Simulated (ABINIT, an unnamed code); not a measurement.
# AlBiO3 (R3c): one start, several treatments of the self-energy, part 2 of 2

How much does the gap of AlBiO3 (R3c) depend on the approximation to the self-energy?

ABINIT 10.8.3; LDA and many-body steps on it, plane waves. Known limits of the many-body steps: not at the basis limit; no spin-orbit coupling; coarse k mesh.

So far. Step 4 (G0W0, Godby-Needs plasmon pole): The gap on the mesh goes from 2.98 eV to 3.94 eV, a correction of +0.96 eV. Step 5 (G0W0, Hybertsen-Louie plasmon pole): Against G0W0 in ABINIT (2×2×2 mesh, 119 bands, screening to 114.3 eV, Godby-Needs plasmon pole), the gap moves by +0.135 eV.

### 6. G0W0, Engel-Farid plasmon pole

Level of this step: G0W0 on LDA, plane waves, norm-conserving pseudopotentials (ABINIT).

run.abi reads:

```
acell 3*1.0 Angstrom
rprim 
  2.707567034593 1.563214556293 4.476274562592
  -2.707567034593 1.563214556293 4.476274562592
  0.000000000000 -3.126429112520 4.476274562616
ntypat 3
znucl 13 83 8
natom 10
typat 1 1 2 2 3 3 3 3 3 3
xred 
  0.278610000000 0.278610000000 0.278610000000
  0.778610000000 0.778610000000 0.778610000000
  0.005585000000 0.005585000000 0.005585000000
  0.505585000000 0.505585000000 0.505585000000
  0.549875000000 0.084381000000 0.985051000000
  0.049875000000 0.485051000000 0.584381000000
  0.985051000000 0.549875000000 0.084381000000
  0.485051000000 0.584381000000 0.049875000000
  0.584381000000 0.049875000000 0.485051000000
  0.084381000000 0.985051000000 0.549875000000
pp_dirpath "pseudos"
pseudos "Al.upf, Bi.upf, O.upf"
ecut 42
ngkpt 2 2 2
nshiftk 1
shiftk 0 0 0
kptopt 1
chksymbreak 0
istwfk *1
occopt 1
irdwfk 1
optdriver 4
nband 119
gwcalctyp 0
ecutsigx 42
symsigma 1
nkptgw 2
kptgw 
  0.5000000000 0.5000000000 0.0000000000
  0.0000000000 0.0000000000 0.0000000000
bdgw 
  43 46
  42 46
ecuteps 4.2
irdscr 1
ppmodel 4
indata_prefix "in"
outdata_prefix "out"
tmpdata_prefix "tmp"
```

Command:

```bash
$ OMP_NUM_THREADS=1 mpirun -n 4 abinit run.abi > log
```

Numbers of over 12 decimals in the logs are rounded to 6 here.

What it wrote:

```text
.Version 10.8.3 of ABINIT. v10.8.2 released Aug 2026.

 Symmetries : space group R3 c (#161); Bravais hR (rhombohedral)
[... echo of the input left out ...]
== DATASET  1 ==================================================================
-   mpi_nproc: 4, omp_nthreads: 1 (-1 if OMP is not activated)

--- !DatasetInfo
iteration_state: {dtset: 1, }
dimensions: {natom: 10, nkpt: 4, mband: 119, nsppol: 1, nspinor: 1, nspden: 1, mpw: 9984, }
cutoff_energies: {ecut:  42.0, pawecutdg:  -1.0, }
[...]
Band     E0 <VxcDFT>   SigX SigC(E0)      Z dSigC/dE  Sig(E)    E-E0       E
[...]
45  13.812 -15.512 -10.176  -3.014   0.844  -0.184 -13.552   1.960  15.772
       46  13.812 -15.512 -10.176  -3.014   0.844  -0.184 -13.552   1.960  15.772

== END DATASET(S) ==============================================================
================================================================================

 -outvars: echo values of variables after computation  --------
           etotal      0.0000000000E+00
            nband         119
             nkpt           4
          spgroup         161
 [... the other variables as echoed above ...]

 Calculation completed.
```

This step gave:

* G0W0 gap on the points computed: 3.930 eV
* starting gap on the mesh: 2.979 eV
* k of the valence top: 0.5, 0.5, 0
* k of the conduction bottom: 0.5, 0.5, 0
* least direct G0W0 gap on the computed points: 3.930 eV

Against G0W0 in ABINIT (2×2×2 mesh, 119 bands, screening to 114.3 eV, Godby-Needs plasmon pole), the gap moves by −0.014 eV.

### 7. One-shot Hartree-Fock

This step: one-shot Hartree-Fock on LDA, plane waves, norm-conserving pseudopotentials.

run.abi: that of step 6 with these lines changed.

```diff
@@ -32,4 +32,4 @@
 optdriver 4
-nband 119
-gwcalctyp 0
+nband 48
+gwcalctyp 5
 ecutsigx 42
@@ -43,5 +43,4 @@
   42 46
-ecuteps 4.2
-irdscr 1
-ppmodel 4
+ixc_sigma 40
+fftgw 31
 indata_prefix "in"
```

What it wrote:

```text
.Version 10.8.3 of ABINIT. v10.8.2 released Aug 2026.

 Symmetries : space group R3 c (#161); Bravais hR (rhombohedral)
[... echo of the input left out ...]
== DATASET  1 ==================================================================
-   mpi_nproc: 4, omp_nthreads: 1 (-1 if OMP is not activated)

--- !DatasetInfo
iteration_state: {dtset: 1, }
dimensions: {natom: 10, nkpt: 4, mband: 48, nsppol: 1, nspinor: 1, nspden: 1, mpw: 9984, }
cutoff_energies: {ecut:  42.0, pawecutdg:  -1.0, }
[...]
Band     E0 <VxcDFT>   SigX SigC(E0)      Z dSigC/dE  Sig(E)    E-E0       E
[...]
45  13.812 -15.512 -10.176   0.000   1.000   0.000 -10.176   5.336  19.148
       46  13.812 -15.512 -10.176   0.000   1.000   0.000 -10.176   5.336  19.148

== END DATASET(S) ==============================================================
================================================================================

 -outvars: echo values of variables after computation  --------
           etotal      0.0000000000E+00
            nband          48
             nkpt           4
          spgroup         161
 [... the other variables as echoed above ...]

 Calculation completed.
```

Numbers from this step:

```yaml
quasiparticle_gap_on_the_points_computed: 10.69 eV
starting_gap_on_the_mesh: 2.979 eV
k_of_the_valence_top: 0.5, 0.5, 0
k_of_the_conduction_bottom: 0.5, 0.5, 0
least_direct_quasiparticle_gap_on_the_computed_points: 10.69 eV
```

Against G0W0 in ABINIT (2×2×2 mesh, 119 bands, screening to 114.3 eV, Godby-Needs plasmon pole), the gap moves by +6.746 eV.

### 8. Side by side

```
                               run   mesh  bands  screening cutoff (eV)  DFT gap (eV)  gap on the mesh (eV)  direct (eV)  ε∞ used
    G0W0, Godby-Needs plasmon pole  2×2×2    119                  114.3         2.979                 3.944        3.944     7.61
G0W0, Hybertsen-Louie plasmon pole  2×2×2    119                  114.3         2.979                 4.079        4.079     7.61
    G0W0, Engel-Farid plasmon pole  2×2×2    119                  114.3         2.979                 3.930        3.930     7.61
             one-shot Hartree-Fock  2×2×2      -                      -         2.979                10.690       10.690        -
```

### 9. Outcome

| Quantity | Value |
| --- | --- |
| G0W0, Godby-Needs plasmon pole | 3.944 eV |
| G0W0, Hybertsen-Louie plasmon pole | 4.079 eV |
| G0W0, Engel-Farid plasmon pole | 3.930 eV |
| one-shot Hartree-Fock | 10.690 eV |
| known limits | not at the basis limit; no spin-orbit coupling; coarse k mesh |

What this shows: G0W0, Hybertsen-Louie plasmon pole: +0.135 eV against G0W0, Godby-Needs plasmon pole. G0W0, Engel-Farid plasmon pole: −0.014 eV against G0W0, Godby-Needs plasmon pole. One-shot Hartree-Fock: +6.746 eV against G0W0, Godby-Needs plasmon pole. Bare exchange alone opens the gap to 10.69 eV; against G0W0, correlation takes back 6.75 eV. Bands and cutoff are finite, so the gap is not at the basis limit. The miss can reach some tenths of an eV and take either sign; the mesh is an error of its own. In the G0W0 runs levels were corrected at 2 k points alone, so a gap called «on the mesh» is the least over those, and an edge elsewhere would be missed. A denser mesh or path gives a starting gap of 2.83 eV: the GW mesh misses a band edge, so its gaps are not the fundamental one. The 2×2×2 mesh is coarse for this cell, which bears on the long-range parts of exchange and screening. Where an edge is built on 6p states of lead, bismuth or thallium, scalar-relativistic gaps usually stand too wide, by a few tenths to over one eV. The many-body steps are scalar-relativistic: spin-orbit coupling is not in them.

[Paths, hosts, dates, memory and timing lines, banners, echoed tables and standing remarks are left out of the program output.]

[Logs are printed without paths, hosts, clocks, repeated set-up lines and the standing remarks that a program may print on its own settings, such as how far it seeks lower states.]

[Runs of the session that timed out or met a known fault of the program may be left out.]

[Hosts, paths, dates, database ids (printed as entryN), source tags and the programs' standing remarks are cut or masked in the printed files.]

[G0W0 gaps are taken among the corrected bands and points alone; a level outside them can change the order at an edge.]

[Where the unnamed code stands beside ABINIT at settings called matched, ABINIT's density can come from a denser mesh and the files from another edition; pairs whose starting gaps differed by over 0.03 eV were left out, so agreement reads better than it is.]
